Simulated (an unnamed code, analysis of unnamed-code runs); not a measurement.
# Preparing Li3VO4 (Pmn2_1) as a host crystal, part 3 of 3

Aim: the runs on the perfect crystal Li3VO4 (Pmn2_1) that a defect calculation needs first.

unnamed code; plane-wave PAW DFT, LDA; relaxation of the host's cell and atoms (the session's first sound run).

So far: The structure; Host cell relaxation; Primitive cell on a dense mesh; Self-consistent run; Defect free supercell relaxed from its symmetric sites.

### Step 6. Defect free supercell relaxed from displaced atoms

This step: plane-wave PAW DFT, LDA; relaxation of the defect-free supercell from random displacements, a test of the host's stability (unnamed code).

File pristine.rattled/input.yaml:

```yaml
crystal:
  lattice:
    - [0.0, 5.3281040998, 4.8145778224]
    - [6.1884963874, 0.0, 4.8145778224]
    - [6.1884963874, 5.3281040998, 0.0]
  atoms:
    - { symbol: Li, position: [0.2153083093, 0.7955564513, 0.4518685502] }
    - { symbol: Li, position: [0.7153083093, 0.2955564513, 0.9518685502] }
    - { symbol: Li, position: [0.2955564513, 0.2153083093, 0.0372666891] }
    - { symbol: Li, position: [0.7955564513, 0.7153083093, 0.5372666891] }
    - { symbol: Li, position: [0.0481314498, 0.4627333109, 0.2846916907] }
    - { symbol: Li, position: [0.5481314498, 0.9627333109, 0.7846916907] }
    - { symbol: Li, position: [0.4627333109, 0.5481314498, 0.2044435487] }
    - { symbol: Li, position: [0.9627333109, 0.0481314498, 0.7044435487] }
    - { symbol: Li, position: [0.340324451, 0.6709659287, 0.8290340713] }
    - { symbol: Li, position: [0.840324451, 0.1709659287, 0.3290340713] }
    - { symbol: Li, position: [0.1709659287, 0.340324451, 0.659675549] }
    - { symbol: Li, position: [0.6709659287, 0.840324451, 0.159675549] }
    - { symbol: V, position: [0.0852151253, 0.9162824365, 0.0837175635] }
    - { symbol: V, position: [0.5852151253, 0.4162824365, 0.5837175635] }
    - { symbol: V, position: [0.4162824365, 0.0852151253, 0.4147848747] }
    - { symbol: V, position: [0.9162824365, 0.5852151253, 0.9147848747] }
    - { symbol: O, position: [0.1024748333, 0.0087914442, 0.218275053] }
    - { symbol: O, position: [0.6024748333, 0.5087914442, 0.718275053] }
    - { symbol: O, position: [0.4099699369, 0.2387498163, 0.7612501837] }
    - { symbol: O, position: [0.9099699369, 0.7387498163, 0.2612501837] }
    - { symbol: O, position: [0.3295413305, 0.781724947, 0.9912085558] }
    - { symbol: O, position: [0.8295413305, 0.281724947, 0.4912085558] }
    - { symbol: O, position: [0.0087914442, 0.6024748333, 0.6704586695] }
    - { symbol: O, position: [0.5087914442, 0.1024748333, 0.1704586695] }
    - { symbol: O, position: [0.281724947, 0.3295413305, 0.3975251667] }
    - { symbol: O, position: [0.781724947, 0.8295413305, 0.8975251667] }
    - { symbol: O, position: [0.1226574072, 0.487368822, 0.012631178] }
    - { symbol: O, position: [0.6226574072, 0.987368822, 0.512631178] }
    - { symbol: O, position: [0.487368822, 0.6226574072, 0.3773425928] }
    - { symbol: O, position: [0.987368822, 0.1226574072, 0.8773425928] }
    - { symbol: O, position: [0.2387498163, 0.9099699369, 0.5900300631] }
    - { symbol: O, position: [0.7387498163, 0.4099699369, 0.0900300631] }
basis:
  ecutwfc: 420
  xc_grid: 2
hamiltonian:
  xc: lda
kpoints:
  mp_grid: { grid: [1, 1, 1] }
scf:
  occupations: { method: fermi_dirac, width: 0.01 }
  max_iter: 80
output:
  forces: true
relax:
  f_tol: 0.01
  max_steps: 120
  random_displacement: { amplitude: 0.08, seed: 57 }
checkpoint:
  write: "../pristine.rattled.run"
  compress: false
  write_wavefunctions: false
  write_every: 100000
```

The run is started by

```bash
> dft run input.yaml --threads 4 --pin off --max-ram 7536MiB --backend cpu --events-out ev --progress --plain --runs-dir out
```

Numbers of over 12 decimals in the logs are rounded to 6 here.

Output:

```text
[...]
Crystal: 32 atoms, lattice volume = 317.502 Å³
Basis set: ecut = 420 eV, 6149 PW (Γ), exchange–correlation on 96×108×120 points (8 copies of the dense FFT grid, shifted against one another)
Bands: 124, of which v1, the nominal top of the filled ones, is band 92 counted from 1 (91 counted from 0)
Symmetry: 1 space group operations
k-points: 1
[...]
SCF iter   1: F=—  HF=-22780.899167 eV  |F-HF|=—  |Δ(HF+E_count)|=         —  Δρ=1.56e-2  dr2=6.77e-1  ethr=1.77e-3  ⟨swp⟩=6.0  Hψ=410  notcnv=0  defer=17
[...]
SCF iter  10: F=-22780.677100 eV  HF=-22780.677100 eV  |F-HF|=1.36e-7  |Δ(HF+E_count)|=   3.59e-7  Δρ=1.66e-5  dr2=1.01e-6  ethr=1.36e-9  ⟨swp⟩=3.0  Hψ=307  notcnv=0
SCF 1 converged in 10 iterations: F = -22780.677100 eV  dr2 = 1.01e-6
[...]
relax step   1: F+E_penalty+E_count = -22780.67710004 eV  Δ(F+E_penalty+E_count) = +0.000e0 eV  max|allowed force component| = 6.457e0 eV/Å  Δτ_max = 0.0000 Å  (10 SCF iters, dr2 threshold 2.50e-6 eV, accepted)
[...]
relax step   2: F+E_penalty+E_count = -22782.13072599 eV  Δ(F+E_penalty+E_count) = -1.454e0 eV  max|allowed force component| = 2.981e0 eV/Å  Δτ_max = 0.0655 Å  (8 SCF iters, dr2 threshold 1.00e-4 eV, accepted)
relax step   3: F+E_penalty+E_count = -22782.70110897 eV  Δ(F+E_penalty+E_count) = -5.704e-1 eV  max|allowed force component| = 1.248e-1 eV/Å  Δτ_max = 0.0702 Å  (8 SCF iters, dr2 threshold 1.00e-4 eV, accepted)
relax step   4: F+E_penalty+E_count = -22782.71093838 eV  Δ(F+E_penalty+E_count) = -9.829e-3 eV  max|allowed force component| = 2.237e-2 eV/Å  Δτ_max = 0.0212 Å  (8 SCF iters, dr2 threshold 9.73e-7 eV, accepted)
SCF iter   1: F=—  HF=-22782.711049 eV  |F-HF|=—  |Δ(HF+E_count)|=         —  Δρ=2.35e-4  dr2=1.16e-4  ethr=1.25e-6  ⟨swp⟩=2.0  Hψ=223  notcnv=0  defer=24
[...]
SCF iter   6: F=-22782.711061 eV  HF=-22782.711061 eV  |F-HF|=1.90e-9  |Δ(HF+E_count)|=   5.15e-8  Δρ=2.45e-6  dr2=1.75e-8  ethr=5.43e-11  ⟨swp⟩=3.0  Hψ=312  notcnv=0
SCF 5 converged in 6 iterations: F = -22782.711061 eV  dr2 = 1.75e-8
relax step   5: F+E_penalty+E_count = -22782.71106065 eV  Δ(F+E_penalty+E_count) = -1.223e-4 eV  max|allowed force component| = 1.098e-3 eV/Å  Δτ_max = 0.0021 Å  (6 SCF iters, accepted)
SCF converged after 6 iterations
Free energy (F): -22782.711061 eV
[...]
Internal energy: -22782.711061 eV  (E = F + TS)
E sigma→0 (E₀):  -22782.711061 eV
Fermi energy:    5.296226 eV
[...]
--- Forces (eV/Å), atoms counted from 1 ---
  atom   1  Li    -0.00004061     0.00061204     0.00020543
  atom   2  Li     0.00021866     0.00036168     0.00083040
  atom   3  Li    -0.00024002    -0.00026455     0.00027181
  atom   4  Li    -0.00013187    -0.00006534     0.00109852
  atom   5  Li    -0.00040189     0.00007749     0.00077913
  atom   6  Li     0.00011342     0.00003760     0.00071481
  atom   7  Li     0.00029255     0.00017168     0.00054643
  atom   8  Li     0.00017195     0.00022110     0.00027362
  atom   9  Li     0.00008353    -0.00030489    -0.00009296
  atom  10  Li     0.00001907    -0.00090759    -0.00000879
  atom  11  Li    -0.00000631     0.00044755    -0.00036195
  atom  12  Li     0.00011498     0.00020630    -0.00014766
  atom  13  V     -0.00054629     0.00041396    -0.00005499
  atom  14  V     -0.00059062     0.00050422    -0.00070936
  atom  15  V     -0.00025910    -0.00097419    -0.00005675
  atom  16  V      0.00017155    -0.00078003    -0.00043095
  atom  17  O      0.00085973     0.00012085    -0.00031998
  atom  18  O      0.00015673    -0.00048151    -0.00053238
  atom  19  O      0.00050511    -0.00002337     0.00065729
  atom  20  O     -0.00010692     0.00006298     0.00026696
  atom  21  O     -0.00013714     0.00008115    -0.00043648
  atom  22  O     -0.00044729     0.00034112    -0.00002045
  atom  23  O     -0.00023598     0.00005225    -0.00052040
  atom  24  O      0.00049964     0.00022069    -0.00056505
  atom  25  O      0.00038977    -0.00031834    -0.00063909
  atom  26  O     -0.00000072     0.00014098    -0.00005515
  atom  27  O     -0.00053187     0.00109734     0.00012028
  atom  28  O     -0.00047346     0.00076183    -0.00064823
  atom  29  O      0.00042460    -0.00068124    -0.00018925
  atom  30  O      0.00011952    -0.00063185    -0.00030053
  atom  31  O     -0.00011010    -0.00077246     0.00086242
  atom  32  O      0.00011763     0.00026695    -0.00050711
  max |Σ_I F_I| component: 2.96e-5 eV/Å
--- Relaxed structure (5 steps of the walk, 5 accepted, 0 SCFs on fresh bases) ---
  F+E_penalty+E_count = -22782.71106065 eV   max|allowed force component| = 1.098e-3 eV/Å
  atoms:
    - { symbol: Li, position: [0.217386, 0.795489, 0.452531] }
    - { symbol: Li, position: [0.717362, 0.295427, 0.952577] }
    - { symbol: Li, position: [0.294902, 0.217952, 0.035873] }
    - { symbol: Li, position: [0.794868, 0.717921, 0.535909] }
    - { symbol: Li, position: [0.047757, 0.465050, 0.283009] }
    - { symbol: Li, position: [0.547769, 0.965035, 0.782993] }
    - { symbol: Li, position: [0.464490, 0.548336, 0.205445] }
    - { symbol: Li, position: [0.964486, 0.048345, 0.705453] }
    - { symbol: Li, position: [0.341613, 0.670605, 0.830317] }
    - { symbol: Li, position: [0.841643, 0.170629, 0.330285] }
    - { symbol: Li, position: [0.170069, 0.342205, 0.658714] }
    - { symbol: Li, position: [0.670074, 0.842168, 0.158734] }
    - { symbol: V, position: [0.086935, 0.916551, 0.084372] }
    - { symbol: V, position: [0.586931, 0.416544, 0.584381] }
    - { symbol: V, position: [0.415990, 0.087486, 0.413426] }
    - { symbol: V, position: [0.915987, 0.587513, 0.913400] }
    - { symbol: O, position: [0.103900, 0.008601, 0.219368] }
    - { symbol: O, position: [0.603879, 0.508572, 0.719410] }
    - { symbol: O, position: [0.409366, 0.241433, 0.759481] }
    - { symbol: O, position: [0.909358, 0.741450, 0.259495] }
    - { symbol: O, position: [0.330932, 0.781520, 0.992340] }
    - { symbol: O, position: [0.830930, 0.281523, 0.492344] }
    - { symbol: O, position: [0.008042, 0.604473, 0.669387] }
    - { symbol: O, position: [0.508025, 0.104418, 0.169426] }
    - { symbol: O, position: [0.280971, 0.331493, 0.396466] }
    - { symbol: O, position: [0.780948, 0.831508, 0.896472] }
    - { symbol: O, position: [0.123424, 0.492195, 0.008752] }
    - { symbol: O, position: [0.623459, 0.992207, 0.508723] }
    - { symbol: O, position: [0.491632, 0.623998, 0.376902] }
    - { symbol: O, position: [0.991632, 0.124011, 0.876896] }
    - { symbol: O, position: [0.240893, 0.909904, 0.591013] }
    - { symbol: O, position: [0.740889, 0.409941, 0.090949] }
```

Elapsed: 2.9 s, on 4 threads of Intel Xeon Platinum 8559C (Emerald Rapids), shared host; peak memory 0.51 GiB; 9.2 s of CPU time.

Step by step:

```tsv
step	energy less that of the first step (eV)	largest force component (eV/Å)
1	0.0000	6.4572
2	-1.4536	2.9812
3	-2.0240	0.1248
4	-2.0338	0.0224
5	-2.0340	0.0011
```

The atoms that moved most (Å, from the sites as typed, ahead of the random displacement, the mean shift of all atoms taken out):

```tsv
atom	dx	dy	dz	length
O28	0.000	-0.018	0.017	0.025
O30	0.000	0.018	0.017	0.025
O29	0.000	0.018	0.017	0.025
O27	0.000	-0.018	0.017	0.025
O31	0.000	0.015	0.000	0.015
O19	0.000	-0.015	0.000	0.015
O20	0.000	-0.015	0.000	0.015
O32	0.000	0.014	0.000	0.014
```

The relaxed structure:

```xyz
32
Lattice="0.0000 5.3281 4.8146 6.1885 0.0000 4.8146 6.1885 5.3281 0.0000" Properties=species:S:1:pos:R:3 pbc="T T T"
Li    7.7234    3.5694    4.8766
Li    7.7233    8.8976    4.8762
Li    1.5708    1.7624    2.4692
Li    7.7593    7.0905    7.2834
Li    4.6294    1.7624    2.4689
Li   10.8177    7.0904    7.2835
Li    4.6648    3.5695    4.8763
Li    4.6649    8.8976    4.8764
Li    9.2885    6.2442    4.8734
Li    3.0999    6.2442    4.8737
Li    6.1942    4.4158    2.4664
Li    6.1941    4.4160    7.2808
V     6.1942    0.9127    4.8314
V     6.1942    6.2409    4.8313
V     3.0999    4.4192    2.4240
V     9.2884    9.7472    7.2387
O     1.4108    1.7224    0.5416
O     7.5994    7.0506    5.3560
O     6.1941    6.2277    3.1333
O     6.1943    6.2278    7.9479
O    10.9775    7.0505    5.3560
O     4.7891    7.0505    5.3560
O     7.8833    3.6094    2.9490
O     1.6947    3.6095    2.9487
O     4.5050    3.6095    2.9488
O    10.6936    8.9375    7.7633
O     3.1001    0.7043    2.9639
O     9.2885    6.0324    7.7788
O     6.1941    4.6276    5.3713
O     6.1941    9.9557    5.3714
O     9.2884    4.4325    5.5406
O     3.0998    4.4321    5.5408
```

The relaxation ends 64 meV an atom lower than the displaced start, with a largest force component of 0.0011 eV/Å.

### Step 7. Summary of results

* primitive cell vectors, lengths: 6.188, 5.328, 4.815 Å
* supercell relaxed in its symmetry less the displaced and relaxed one: 0.000 eV
* energy an atom at the zone centre alone less that on the dense mesh: 0.008 eV

What this shows: Step 2: From the first step to the last the energy fell by 0.130 eV, across changes of basis, and the largest move was 0.018 Å (Li6 and 1 other atom alike). Step 5: First to last step the energy falls by 0.009 eV; the largest move, 0.025 Å, is that of O30 and 3 other atoms alike. Step 6: The energy fell by 2.034 eV from the randomly displaced start; against the sites as typed, O28 ends farthest off, by 0.03 Å, once the mean shift is taken out. The displaced cell ends within 0.01 eV of the symmetric one relaxed in its symmetry, so no lower structure shows in this supercell. All at zero temperature.

[Logs are printed without paths, hosts, clocks, repeated set-up lines and the standing remarks that a program may print on its own settings, such as how far it seeks lower states.]

[Hosts, paths, dates, database ids (printed as entryN), source tags and the programs' standing remarks are cut or masked in the printed files.]

[Runs of the host that timed out are not shown.]

[For some hosts the program warned that the k-mesh of the response run may be too coarse for force constants and the static dielectric constant; such warnings are not always shown.]
